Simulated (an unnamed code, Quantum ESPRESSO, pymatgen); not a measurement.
# How much do settings and programs move the PBEsol cell of Ba2NiWO6?

A determination of Ba2NiWO6 (Kristallografiya 19 386 1974; from the Crystallography Open Database) has the symmetry Fm-3m by its coordinates and, in the standard setting, a = 8.0660 Å; the temperature isn't stated. Of 1 other database entry left by a screen for date, conditions and known doubts (one for each paper, copies merged, outliers from papers on other subjects dropped), 1 agrees within 0.3 % on the edges; its volume differs by -0.1 %. The calculations give a static lattice, without the thermal and zero-point expansion that the measured cell holds, so a cell somewhat smaller than measured can be the better one. Before PBEsol is judged against this, how far do numerical settings and the program move its result?

Calculated with the unnamed code; plane-wave DFT, scalar-relativistic, without spin-orbit coupling; levels PBEsol, program as each step says.

Most raw output is cut from this account.

### Step 1. Set-up

The structure is cubic, space group Fm-3m (No. 225). Conventional cell: a = 8.066 Å, b = 8.066 Å, c = 8.066 Å, α = 90.00°, β = 90.00°, γ = 90.00°. Ba has 12 O at 2.86 Å nearest. Nearest to Ni lie 6 O at 2.18 Å. W has 6 O at 1.86 Å nearest. O has 1 W at 1.86 Å and 1 Ni at 2.18 Å and 4 Ba at 2.86 Å nearest. Farther neighbours and most contacts between anions are not listed.

### Step 2. PBEsol, the base run

The work starts with PBEsol at the base settings of this series. The cutoff is 420 eV.

The input, input.yaml:

```yaml
crystal:
  lattice:
    - [0.0, 4.033, 4.033]
    - [4.033, 0.0, 4.033]
    - [4.033, 4.033, 0.0]
  atoms:
    - { symbol: Ba, position: [0.25, 0.25, 0.25] }
    - { symbol: Ba, position: [0.75, 0.75, 0.75] }
    - { symbol: Ni, position: [0.5, 0.5, 0.5], spin: 1.0 }
    - { symbol: W, position: [0.0, 0.0, 0.0] }
    - { symbol: O, position: [0.77, 0.23, 0.23] }
    - { symbol: O, position: [0.23, 0.77, 0.23] }
    - { symbol: O, position: [0.23, 0.77, 0.77] }
    - { symbol: O, position: [0.77, 0.23, 0.77] }
    - { symbol: O, position: [0.23, 0.23, 0.77] }
    - { symbol: O, position: [0.77, 0.77, 0.23] }
magnetization:
  spin_polarized: true
kpoints:
  mp_grid: { grid: [6, 6, 6] }
scf:
  occupations: { method: fermi_dirac, width: 0.05 }
hamiltonian:
  xc: pbesol
  pseudopotentials: { kind: paw, paw: { folder: soft_1 }, xc_functional: pbe }
relax:
  f_tol: 0.01
  max_steps: 60
  cell: { stress_tol: 0.02 }
output:
  forces: true
  stress: true
  write_density: true
  write_potential: true
  elf: true
  volumetric_format: npy
```

The run is started by

```sh
$ dft run input.yaml --threads 4 --pin off --max-ram 16384MiB --backend cpu --events-out ev --progress --plain --runs-dir out
```

Elapsed: 30 s, on 4 threads of Arm Neoverse V2, shared host; peak memory 0.67 GiB.

The PAW files were generated with PBE; the program regenerates their frozen core and local potential for this functional.

Step by step:

```csv
step,energy less that of the first step (eV),largest force component (eV/Å),pressure (GPa),volume (Å³)
1,0.0000,3.2576,6.85,131.19
2,-0.7462,0.4075,-0.74,129.94
3,-0.7740,0.0292,1.00,127.50
4,-0.7742,0.0094,0.03,128.27
5,-0.7742,0.0006,0.00,128.27
6*,-0.7667,0.0007,-0.08,128.27
7,-0.7669,0.0001,0.00,128.20
8*,-0.7669,0.0001,0.00,128.20
```

Relaxation steps marked * repeat the geometry before them on a plane-wave basis chosen anew for their cell, so energy and pressure can jump there.

Forces are held to the 48 operations that the run works with; a distortion that breaks them can't arise in this run.

```
conventional cell, symmetrised  before  after  change
                         a (Å)   8.066  8.004  -0.8 %
                         b (Å)   8.066  8.004  -0.8 %
                         c (Å)   8.066  8.004  -0.8 %
              volume (Å³/atom)   13.12  12.82  -2.3 %
```

The atoms that moved most (Å, as changes of fractional coordinates times the final cell):

```
atom      dx      dy      dz  length
 O10   0.000   0.000  -0.087   0.087
  O6   0.000   0.087   0.000   0.087
  O5   0.087   0.000   0.000   0.087
  O8   0.000  -0.087   0.000   0.087
  O9   0.000   0.000   0.087   0.087
  O7  -0.087   0.000   0.000   0.087
```

Final coordinates:

```xyz
10
Lattice="0.0000 4.0021 4.0021 4.0021 0.0000 4.0021 4.0021 4.0021 0.0000" Properties=species:S:1:pos:R:3 pbc="T T T"
Ba    2.0010    2.0010    2.0010
Ba    6.0031    6.0031    6.0031
Ni    4.0021    4.0021    4.0021
W     0.0000    0.0000    0.0000
O     1.9284    4.0021    4.0021
O     4.0021    1.9284    4.0021
O     6.0757    4.0021    4.0021
O     4.0021    6.0757    4.0021
O     4.0021    4.0021    1.9284
O     4.0021    4.0021    6.0757
```

Conventional cell: a = 8.0041 Å (-0.77 %); volume 12.820 Å³ an atom; total moment 2.00 μB a primitive cell.

PBEsol: volume error -2.3 %. Part of it may come from the ferromagnetic order that the start imposes.

### Step 3. PBEsol, k-mesh 3×3×3

This run takes the base input with another k-mesh, to see whether the cell has converged in Brillouin-zone sampling.

input.yaml, as its differences from that of step 2:

```diff
@@ -19,3 +19,3 @@
 kpoints:
-  mp_grid: { grid: [6, 6, 6] }
+  mp_grid: { grid: [3, 3, 3] }
 scf:
@@ -32,5 +32 @@
   stress: true
-  write_density: true
-  write_potential: true
-  elf: true
-  volumetric_format: npy
```

Run time: 9.6 s. Hardware: 4 threads; peak memory 0.51 GiB; 34 s of CPU time.

Conventional cell: a = 8.0047 Å (-0.76 %); volume 12.822 Å³ an atom; total moment 2.00 μB a primitive cell.

PBEsol, k-mesh 3×3×3: volume error -2.3 %, against -2.3 % for PBEsol; the edges move by 0.01 % at most.

### Step 4. PBEsol, cutoff 300 eV

This run takes the base input with another plane-wave cutoff. Stress converges more slowly with the basis than energy does, so cells feel a low cutoff first.

input.yaml, as its differences from that of step 3:

```diff
@@ -19,3 +19,3 @@
 kpoints:
-  mp_grid: { grid: [3, 3, 3] }
+  mp_grid: { grid: [6, 6, 6] }
 scf:
@@ -32 +32,3 @@
   stress: true
+basis:
+  ecutwfc: 300
```

Elapsed: 33 s, on 4 threads; peak memory 0.55 GiB; 2.1 min of CPU time.

Conventional cell: a = 8.0045 Å (-0.76 %); volume 12.822 Å³ an atom; total moment 2.00 μB a primitive cell.

PBEsol, cutoff 300 eV: volume error -2.3 %, against -2.3 % for PBEsol; the edges move by 0.01 % at most.

### Step 5. PBEsol, cutoff 600 eV

input.yaml, as its differences from that of step 4:

```diff
@@ -33,2 +33,2 @@
 basis:
-  ecutwfc: 300
+  ecutwfc: 600
```

Run time: 33 s. Hardware: 4 threads; peak memory 0.89 GiB.

Conventional cell: a = 8.0034 Å (-0.78 %); volume 12.816 Å³ an atom; total moment 2.00 μB a primitive cell.

PBEsol, cutoff 600 eV: volume error -2.3 %, against -2.3 % for PBEsol; the edges move by 0.01 % at most.

### Step 6. PBEsol, k-mesh 8×8×8

input.yaml, as its differences from that of step 5:

```diff
@@ -19,3 +19,3 @@
 kpoints:
-  mp_grid: { grid: [6, 6, 6] }
+  mp_grid: { grid: [8, 8, 8] }
 scf:
@@ -32,3 +32 @@
   stress: true
-basis:
-  ecutwfc: 600
```

The job ended after 47 s (4 threads; peak memory 0.75 GiB).

Conventional cell: a = 8.0041 Å (-0.77 %); volume 12.820 Å³ an atom; total moment 2.00 μB a primitive cell.

PBEsol, k-mesh 8×8×8: volume error -2.3 %, against -2.3 % for PBEsol; the edges move by 0.00 % at most.

### Step 7. PBEsol (QE, PseudoDojo)

Another program, Quantum ESPRESSO, with other potentials tests how much of the PBEsol result belongs to the implementation.

The input, pw.in:

```
&control
  calculation = 'vc-relax'
  pseudo_dir = './'
  outdir = './tmp'
  disk_io = 'none'
  tstress = .true.
  tprnfor = .true.
  forc_conv_thr = 3.89e-04
  etot_conv_thr = 1.0e-4
  nstep = 60
/
&system
  ibrav = 0
  nat = 10
  ntyp = 4
  ecutwfc = 84
  ecutrho = 336
  occupations = 'smearing'
  smearing = 'fd'
  degauss = 0.00367
  nspin = 2
  starting_magnetization(2) = 0.40
/
&electrons
  conv_thr = 5.0e-08
  mixing_beta = 0.4
  electron_maxstep = 120
/
&ions
/
&cell
  press_conv_thr = 0.15
/
ATOMIC_SPECIES
  Ba 137.327 Ba.upf
  Ni 58.693 Ni.upf
  W 183.840 W.upf
  O 15.999 O.upf
CELL_PARAMETERS angstrom
  0.00000000 4.03300000 4.03300000
  4.03300000 0.00000000 4.03300000
  4.03300000 4.03300000 0.00000000
ATOMIC_POSITIONS crystal
  Ba 0.25000000 0.25000000 0.25000000
  Ba 0.75000000 0.75000000 0.75000000
  Ni 0.50000000 0.50000000 0.50000000
  W 0.00000000 0.00000000 0.00000000
  O 0.77000000 0.23000000 0.23000000
  O 0.23000000 0.77000000 0.23000000
  O 0.23000000 0.77000000 0.77000000
  O 0.77000000 0.23000000 0.77000000
  O 0.23000000 0.23000000 0.77000000
  O 0.77000000 0.77000000 0.23000000
K_POINTS automatic
  6 6 6 0 0 0
```

The run is started by

```sh
$ OMP_NUM_THREADS=1 mpirun -n 4 pw.x -nk 4 -in pw.in > pw.x.log
```

Conventional cell: a = 8.0000 Å (-0.82 %); volume 12.800 Å³ an atom; total moment 2.00 μB a primitive cell.

PBEsol (QE, PseudoDojo): volume error -2.4 %, against -2.3 % for PBEsol; the edges move by 0.05 % at most.

### Step 8. PBEsol (QE, GBRV)

PBEsol is run once more in Quantum ESPRESSO, as an independent check.

pw.in, as its differences from that of step 7:

```diff
@@ -15,4 +15,4 @@
   ntyp = 4
-  ecutwfc = 84
-  ecutrho = 336
+  ecutwfc = 40
+  ecutrho = 240
   occupations = 'smearing'
@@ -34,6 +34,6 @@
 ATOMIC_SPECIES
-  Ba 137.327 Ba.upf
-  Ni 58.693 Ni.upf
-  W 183.840 W.upf
-  O 15.999 O.upf
+  Ba 137.327 ba_pbesol_v1.uspp.F.UPF
+  Ni 58.693 ni_pbesol_v1.4.uspp.F.UPF
+  W 183.840 w_pbesol_v1.2.uspp.F.UPF
+  O 15.999 o_pbesol_v1.2.uspp.F.UPF
 CELL_PARAMETERS angstrom
```

Conventional cell: a = 8.0123 Å (-0.67 %); volume 12.859 Å³ an atom; total moment 2.00 μB a primitive cell.

PBEsol (QE, GBRV): volume error -2.0 %, against -2.3 % for PBEsol; the edges move by 0.10 % at most.

### Step 9. PBEsol, at most 3 SCF cycles

The next run changes the settings shown in the input.

input.yaml, as its differences from that of step 6:

```diff
@@ -19,5 +19,6 @@
 kpoints:
-  mp_grid: { grid: [8, 8, 8] }
+  mp_grid: { grid: [6, 6, 6] }
 scf:
   occupations: { method: fermi_dirac, width: 0.05 }
+  max_iter: 3
 hamiltonian:
@@ -27,3 +28,3 @@
   f_tol: 0.01
-  max_steps: 60
+  max_steps: 30
   cell: { stress_tol: 0.02 }
```

The run is started by

```sh
$ dft run input.yaml --threads 4 --pin off --max-ram 16384MiB --backend cpu --events-out ev --progress --plain --runs-dir out
```

Run time: 2.3 s. Hardware: 4 threads; peak memory 0.61 GiB.

The program's message: “Error: did not converge after 3 iterations: dr2 = 5.13e0 (threshold 1.00e-7), under the density mixer `msr1`, which `scf.mixing.algorithm: auto` chose by the deck's other keys (type `scf.mixing.algori …”

The fault put into the input: too few SCF iterations (max_iter = 3).

No self-consistent density was reached, so no force or stress could be trusted. The cure is the default iteration limit.

### Step 10. All runs together

| run | Δa (%) | ΔV (%) | largest atom shift from the start (Å) | wall time |
| --- | --- | --- | --- | --- |
| PBEsol | -0.77 | -2.3 | 0.087 | 30 s |
| PBEsol, k-mesh 3×3×3 | -0.76 | -2.3 | 0.087 | 9.6 s |
| PBEsol, cutoff 300 eV | -0.76 | -2.3 | 0.083 | 33 s |
| PBEsol, cutoff 600 eV | -0.78 | -2.3 | 0.088 | 33 s |
| PBEsol, k-mesh 8×8×8 | -0.77 | -2.3 | 0.087 | 47 s |
| PBEsol (QE, PseudoDojo) | -0.82 | -2.4 | 0.087 | – |
| PBEsol (QE, GBRV) | -0.67 | -2.0 | 0.091 | – |

Shifts are changes of fractional coordinates times the final cell. The unnamed code times are on 4 threads of Arm Neoverse V2, shared host.

### Step 11. What came out

```json
{"measured volume": "13.119 Å³ an atom", "PBEsol, base settings": "12.820 Å³ an atom (-2.3 %)", "range over the runs of the table": "-2.4 to -2.0 %"}
```

Among the runs of the table, settings and programs move the PBEsol volume by 0.3 points at most (PBEsol (QE, GBRV)) and single edges by 0.10 %, against a volume error of -2.3 % in the base run. A denser mesh and a higher cutoff move no edge by more than 0.01 %. Across programs and their potentials the volume differs by -0.2 points (PBEsol (QE, PseudoDojo)) and +0.3 points (PBEsol (QE, GBRV)); their own cutoffs and meshes weren't tested, so this compares set-ups and not programs. Thermal and zero-point motion add to the measured volume, from a few tenths of a percent in stiff or open networks to a few percent in soft salts, soft metals and crystals of the lightest elements. A static lattice lacks it, so the fair target lies below the measured volume, by an amount that wasn't calculated. All magnetic runs start ferromagnetic and no other order was tried. Where the real compound is an antiferromagnet or a paramagnet, as most 3d oxides, halides and chalcogenides are, the errors mix the functional with the wrong order and are no fair test of it. No run shown here has spin-orbit coupling, which can matter for elements this heavy. The series held 17 more runs that this account leaves out, of which 6 used unsound settings on purpose. Their results may lie outside the ranges given here.

[Logs are printed without paths, hosts, clocks, repeated set-up lines and the standing remarks that a program may print on its own settings, such as how far it seeks lower states.]

[Hosts, paths, dates, database ids (printed as entryN), source tags and the programs' standing remarks are cut or masked in the printed files.]

[Quantum ESPRESSO's closing line is left out.]

[This study's Quantum ESPRESSO runs used version 7.5.]
